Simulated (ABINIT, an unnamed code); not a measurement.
# WN2 (P-6m2): G0W0 on several meshes in ABINIT, part 2 of 2

Wanted: mesh dependence and cost of G0W0 for WN2 (P-6m2).

ABINIT 10.8.3.22 (patched build); LDA and many-body steps on it, plane waves. Known limits of the many-body steps: not at the basis limit; no spin-orbit coupling; coarse k mesh.

So far. Step 4 (3×3×4): The gap on the mesh goes from 1.26 eV to 1.75 eV, a correction of +0.49 eV. Step 5 (Empty states on the mesh, 3×3×2 mesh, 35 bands): On this mesh the gap is 1.260 eV.

### Step 7. 3×3×2

This step: G0W0 on LDA, plane waves, norm-conserving pseudopotentials.

File run.abi:

```
acell 3*1.0 Angstrom
rprim 
  2.916411721865 -0.000000000017 0.000000000000
  -1.458205860918 2.525686639039 0.000000000000
  0.000000000000 0.000000000000 3.901108730000
ntypat 2
znucl 74 7
natom 3
typat 1 2 2
xred 
  0.666666666667 0.333333333333 0.500000000000
  0.000000000000 -0.000000000000 0.818249040000
  0.000000000000 -0.000000000000 0.181750960000
pp_dirpath "pseudos"
pseudos "W.upf, N.upf"
ecut 36
ngkpt 3 3 2
nshiftk 1
shiftk 0 0 0
kptopt 1
chksymbreak 0
istwfk *1
occopt 1
irdwfk 1
optdriver 4
nband 31
gwcalctyp 0
ecutsigx 36
symsigma 1
nkptgw 3
kptgw 
  0.3333333333 0.3333333333 0.5000000000
  0.3333333333 0.3333333333 0.0000000000
  0.0000000000 0.0000000000 0.0000000000
bdgw 
  11 14
  11 14
  10 14
ecuteps 4.2
irdscr 1
ppmodel 1
indata_prefix "in"
outdata_prefix "out"
tmpdata_prefix "tmp"
```

Started as:

```bash
> abinit run.abi > log
```

Numbers of over 12 decimals in the logs are rounded to 6 here.

What it wrote:

```text
.Version 10.8.3.22 of ABINIT. v10.8.2 released Aug 2026.

 Symmetries : space group P-6 m 2 (#187); Bravais hP (primitive hexag.)
[... echo of the input left out ...]
== DATASET  1 ==================================================================
-   mpi_nproc: 1, omp_nthreads: -1 (-1 if OMP is not activated)

--- !DatasetInfo
iteration_state: {dtset: 1, }
dimensions: {natom: 3, nkpt: 6, mband: 31, nsppol: 1, nspinor: 1, nspden: 1, mpw: 2041, }
cutoff_energies: {ecut:  36.0, pawecutdg:  -1.0, }
electrons: {nelect:   2.40000000E+01, charge:   0.00000000E+00, occopt:   1.00000000E+00, tsmear:   1.00000000E-02, }

 SIGMA: Calculation of the GW corrections

 Based on a program developped by R.W. Godby, V. Olevano, G. Onida, and L. Reining.
 Incorporated in ABINIT by V. Olevano, G.-M. Rignanese, and M. Torrent.
.Using double precision arithmetic ; gwpc =  8

[... cell and pseudopotentials left out ...]
--------------------------------------------------------------------------------

 ==== K-mesh for the wavefunctions ====
 Number of points in the irreducible wedge :     6
[... list of points left out ...]
 Together with 12 symmetry operations and time-reversal symmetry
 yields    18 points in the full Brillouin Zone.

 ==== Q-mesh for screening function ====
 Number of points in the irreducible wedge :     6
[... list of points left out ...]
 Together with 12 symmetry operations and time-reversal symmetry
 yields    18 points in the full Brillouin Zone.

 vcoul_init : cutoff-mode = AUXILIARY_FUNCTION
 q-points for optical limit:   1
     1)      0.000010    0.000020    0.000030
 setmesh: FFT mesh size selected  =    25x   25x   40
          total number of points  =        25000

 Number of electrons calculated from density =   24.0000; Expected =   24.0000
[...]
number of plane-waves for wavefunctions          2041
 number of bands                                    31
 number of q-points in IBZ                           6
 number of frequencies                               2
 number of real frequencies                          1
 number of imag frequencies                          1

 matrix elements of self-energy operator (all in [eV])

 Perturbative Calculation

--- !SelfEnergy_ee
iteration_state: {dtset: 1, }
kpoint     : [   0.333,    0.333,    0.500, ]
spin       : 1
KS_gap     :    1.652
QP_gap     :    1.998
Delta_QP_KS:    0.346
data: !SigmaeeData |
     Band     E0 <VxcDFT>   SigX SigC(E0)      Z dSigC/dE  Sig(E)    E-E0       E
       11  10.580 -15.274 -18.178   3.582   0.807  -0.239 -14.727   0.547  11.127
       12  14.224 -17.994 -19.160   2.557   0.805  -0.243 -16.875   1.119  15.342
       13  15.875 -17.788 -12.154  -3.825   0.809  -0.236 -16.324   1.464  17.340
[...]
--- !SelfEnergy_ee
iteration_state: {dtset: 1, }
kpoint     : [   0.333,    0.333,    0.000, ]
spin       : 1
KS_gap     :    2.046
QP_gap     :    2.760
Delta_QP_KS:    0.715
data: !SigmaeeData |
     Band     E0 <VxcDFT>   SigX SigC(E0)      Z dSigC/dE  Sig(E)    E-E0       E
[...]
--- !SelfEnergy_ee
iteration_state: {dtset: 1, }
kpoint     : [   0.000,    0.000,    0.000, ]
spin       : 1
KS_gap     :    2.511
QP_gap     :    3.103
Delta_QP_KS:    0.592
data: !SigmaeeData |
     Band     E0 <VxcDFT>   SigX SigC(E0)      Z dSigC/dE  Sig(E)    E-E0       E
[...]
13  15.556 -17.596 -12.321  -3.250   0.810  -0.234 -15.955   1.641  17.197
       14  15.556 -17.596 -12.321  -3.250   0.810  -0.234 -15.955   1.641  17.197

== END DATASET(S) ==============================================================
================================================================================

 -outvars: echo values of variables after computation  --------
           etotal      0.0000000000E+00
            nband          31
             nkpt           6
          spgroup         187
 [... the other variables as echoed above ...]

 Calculation completed.
```

This step gave:

| Property | Result |
| --- | --- |
| G0W0 gap on the points computed | 1.693 eV |
| starting gap on the mesh | 1.260 eV |
| k of the valence top | 0.3333, 0.3333, 0.5 |
| k of the conduction bottom | 0.3333, 0.3333, 0 |
| Z at the valence top | 0.805 |
| Z at the conduction bottom | 0.815 |
| least direct G0W0 gap on the computed points | 1.998 eV |

Against G0W0 in ABINIT (3×3×4 mesh, 31 bands, screening to 114.3 eV, Godby-Needs plasmon pole), the gap moves by −0.060 eV.

### Step 8. Empty states on the mesh, 6×6×4 mesh, 35 bands

This step: DFT, LDA, plane waves, norm-conserving pseudopotentials.

File run.abi:

```
acell 3*1.0 Angstrom
rprim 
  2.916411721865 -0.000000000017 0.000000000000
  -1.458205860918 2.525686639039 0.000000000000
  0.000000000000 0.000000000000 3.901108730000
ntypat 2
znucl 74 7
natom 3
typat 1 2 2
xred 
  0.666666666667 0.333333333333 0.500000000000
  0.000000000000 -0.000000000000 0.818249040000
  0.000000000000 -0.000000000000 0.181750960000
pp_dirpath "pseudos"
pseudos "W.upf, N.upf"
ecut 36
ngkpt 6 6 4
nshiftk 1
shiftk 0 0 0
kptopt 1
chksymbreak 0
iscf -2
irdden 1
istwfk *1
nband 35
nbdbuf 4
tolwfr 1e-09
nstep 60
prtvol 0
indata_prefix "in"
outdata_prefix "out"
tmpdata_prefix "tmp"
```

Started as:

```bash
> abinit run.abi > log
```

What it wrote:

```text
.Version 10.8.3.22 of ABINIT. v10.8.2 released Aug 2026.

 Symmetries : space group P-6 m 2 (#187); Bravais hP (primitive hexag.)
[... echo of the input left out ...]
== DATASET  1 ==================================================================
-   mpi_nproc: 1, omp_nthreads: -1 (-1 if OMP is not activated)

--- !DatasetInfo
iteration_state: {dtset: 1, }
dimensions: {natom: 3, nkpt: 21, mband: 35, nsppol: 1, nspinor: 1, nspden: 1, mpw: 2041, }
cutoff_energies: {ecut:  36.0, pawecutdg:  -1.0, }
[...]
0.67890    0.83292    1.04649    1.05208    1.10073    1.10073    1.18769    1.41027
   1.45126    1.48976    1.48976    1.58360    1.58360    1.72212    1.72212    1.84816
   1.87715    1.88001    1.89690
 prteigrs : prtvol=0 or 1, do not print more k-points.

== END DATASET(S) ==============================================================
================================================================================

 -outvars: echo values of variables after computation  --------
            nband          35
             nkpt          21
          spgroup         187
 [... the other variables as echoed above ...]

 Calculation completed.
```

Numbers from this step:

```
gap                                                           : 1.260 eV
k of the valence top                                          : 0.3333, 0.3333, 0.5
k of the conduction bottom                                    : 0.3333, 0.3333, 0
least direct gap                                              : 1.652 eV
k points computed                                             : 21
lowest point of the top converged band, above the valence top : 31.36 eV
```

On this mesh the gap is 1.260 eV.

### Step 9. Screening, 6×6×4 mesh, 31 bands, screening to 114.3 eV

This step: RPA screening on LDA, plane waves, norm-conserving pseudopotentials.

Changes to run.abi since step 8:

```diff
@@ -21,10 +21,11 @@
 chksymbreak 0
-iscf -2
-irdden 1
 istwfk *1
-nband 35
-nbdbuf 4
-tolwfr 1e-09
-nstep 60
-prtvol 0
+occopt 1
+irdwfk 1
+optdriver 3
+nband 31
+ecuteps 4.2
+inclvkb 2
+awtr 1
+symchi 1
 indata_prefix "in"
```

Started as:

```bash
> abinit run.abi > log
```

What it wrote:

```text
.Version 10.8.3.22 of ABINIT. v10.8.2 released Aug 2026.

 Symmetries : space group P-6 m 2 (#187); Bravais hP (primitive hexag.)
[... echo of the input left out ...]
== DATASET  1 ==================================================================
-   mpi_nproc: 1, omp_nthreads: -1 (-1 if OMP is not activated)

--- !DatasetInfo
iteration_state: {dtset: 1, }
dimensions: {natom: 3, nkpt: 21, mband: 31, nsppol: 1, nspinor: 1, nspden: 1, mpw: 2041, }
cutoff_energies: {ecut:  36.0, pawecutdg:  -1.0, }
[...]
--------------------------------------------------------------------------------
[... chi0 elements left out ...]
 For q-point:  0.000010 0.000020 0.000030
  dielectric constant =  13.1500
  dielectric constant without local fields =  14.2086

  Average fulfillment of the sum rule on Im[epsilon] for q-point    1 :     37.99  [%]
[... wings left out ...]
  q-point number  2        q = ( 0.166667, 0.000000, 0.000000) [r.l.u.]
--------------------------------------------------------------------------------
[... chi0 elements left out ...]
  Average fulfillment of the sum rule on Im[epsilon] for q-point    2 :     72.75  [%]

 [... 19 further q-points ...]
```

Numbers from this step:

* ε∞ with local fields, on this mesh, along the program's q direction: 13.15
* the same without local fields: 14.21
* plasma frequency: 33.94 eV
* plane waves in the screening matrix: 97

### Step 10. 6×6×4

This step: G0W0 on LDA, plane waves, norm-conserving pseudopotentials.

Changes to run.abi since step 9:

```diff
@@ -24,8 +24,19 @@
 irdwfk 1
-optdriver 3
+optdriver 4
 nband 31
+gwcalctyp 0
+ecutsigx 36
+symsigma 1
+nkptgw 3
+kptgw 
+  0.3333333333 0.3333333333 0.5000000000
+  0.3333333333 0.3333333333 0.0000000000
+  0.0000000000 0.0000000000 0.0000000000
+bdgw 
+  11 14
+  11 14
+  10 14
 ecuteps 4.2
-inclvkb 2
-awtr 1
-symchi 1
+irdscr 1
+ppmodel 1
 indata_prefix "in"
```

Started as:

```bash
> abinit run.abi > log
```

What it wrote:

```text
.Version 10.8.3.22 of ABINIT. v10.8.2 released Aug 2026.

 Symmetries : space group P-6 m 2 (#187); Bravais hP (primitive hexag.)
[... echo of the input left out ...]
== DATASET  1 ==================================================================
-   mpi_nproc: 1, omp_nthreads: -1 (-1 if OMP is not activated)

--- !DatasetInfo
iteration_state: {dtset: 1, }
dimensions: {natom: 3, nkpt: 21, mband: 31, nsppol: 1, nspinor: 1, nspden: 1, mpw: 2041, }
cutoff_energies: {ecut:  36.0, pawecutdg:  -1.0, }
[...]
Band     E0 <VxcDFT>   SigX SigC(E0)      Z dSigC/dE  Sig(E)    E-E0       E
[...]
13  15.556 -17.590 -12.744  -2.952   0.812  -0.231 -16.052   1.538  17.095
       14  15.556 -17.590 -12.744  -2.952   0.812  -0.231 -16.052   1.538  17.095

== END DATASET(S) ==============================================================
================================================================================

 -outvars: echo values of variables after computation  --------
           etotal      0.0000000000E+00
            nband          31
             nkpt          21
          spgroup         187
 [... the other variables as echoed above ...]

 Calculation completed.
```

Numbers from this step:

| Item | Value |
| --- | --- |
| G0W0 gap on the points computed | 1.697 eV |
| starting gap on the mesh | 1.260 eV |
| k of the valence top | 0.3333, 0.3333, 0.5 |
| k of the conduction bottom | 0.3333, 0.3333, 0 |
| least direct G0W0 gap on the computed points | 2.033 eV |

Against G0W0 in ABINIT (3×3×4 mesh, 31 bands, screening to 114.3 eV, Godby-Needs plasmon pole), the gap moves by −0.056 eV.

### Step 11. The runs together

| run | mesh | bands | screening cutoff (eV) | DFT gap (eV) | gap on the mesh (eV) | direct (eV) | ε∞ used |
| --- | --- | --- | --- | --- | --- | --- | --- |
| 3×3×4 | 3×3×4 | 31 | 114.3 | 1.260 | 1.753 | 2.063 | 17.01 |
| 3×3×2 | 3×3×2 | 31 | 114.3 | 1.260 | 1.693 | 1.998 | 19.07 |
| 6×6×4 | 6×6×4 | 31 | 114.3 | 1.260 | 1.697 | 2.033 | 13.15 |

### Step 12. Results

- 3×3×4: 1.753 eV
- 3×3×2: 1.693 eV
- 6×6×4: 1.697 eV
- known limits: not at the basis limit; no spin-orbit coupling; coarse k mesh

In words: 3×3×2: −0.060 eV against 3×3×4. 6×6×4: −0.056 eV against 3×3×4. Bands and cutoff are finite, so the gap is not at the basis limit. The miss can reach some tenths of an eV and take either sign; the mesh is an error of its own. In the G0W0 runs levels were corrected at 3 k points alone, so a gap called «on the mesh» is the least over those, and an edge elsewhere would be missed. A denser mesh or path gives a starting gap of 1.18 eV: the GW mesh misses a band edge, so its gaps are not the fundamental one. The 3×3×4 mesh is coarse for this cell, which bears on the long-range parts of exchange and screening. The many-body steps are scalar-relativistic: spin-orbit coupling is not in them.

[Paths, hosts, dates, memory and timing lines, banners, echoed tables and standing remarks are left out of the program output.]

[Logs are printed without paths, hosts, clocks, repeated set-up lines and the standing remarks that a program may print on its own settings, such as how far it seeks lower states.]

[Runs of the session that timed out or met a known fault of the program may be left out.]

[Hosts, paths, dates, database ids (printed as entryN), source tags and the programs' standing remarks are cut or masked in the printed files.]

[G0W0 gaps are taken among the corrected bands and points alone; a level outside them can change the order at an edge.]

[Where the unnamed code stands beside ABINIT at settings called matched, ABINIT's density can come from a denser mesh and the files from another edition; pairs whose starting gaps differed by over 0.03 eV were left out, so agreement reads better than it is.]
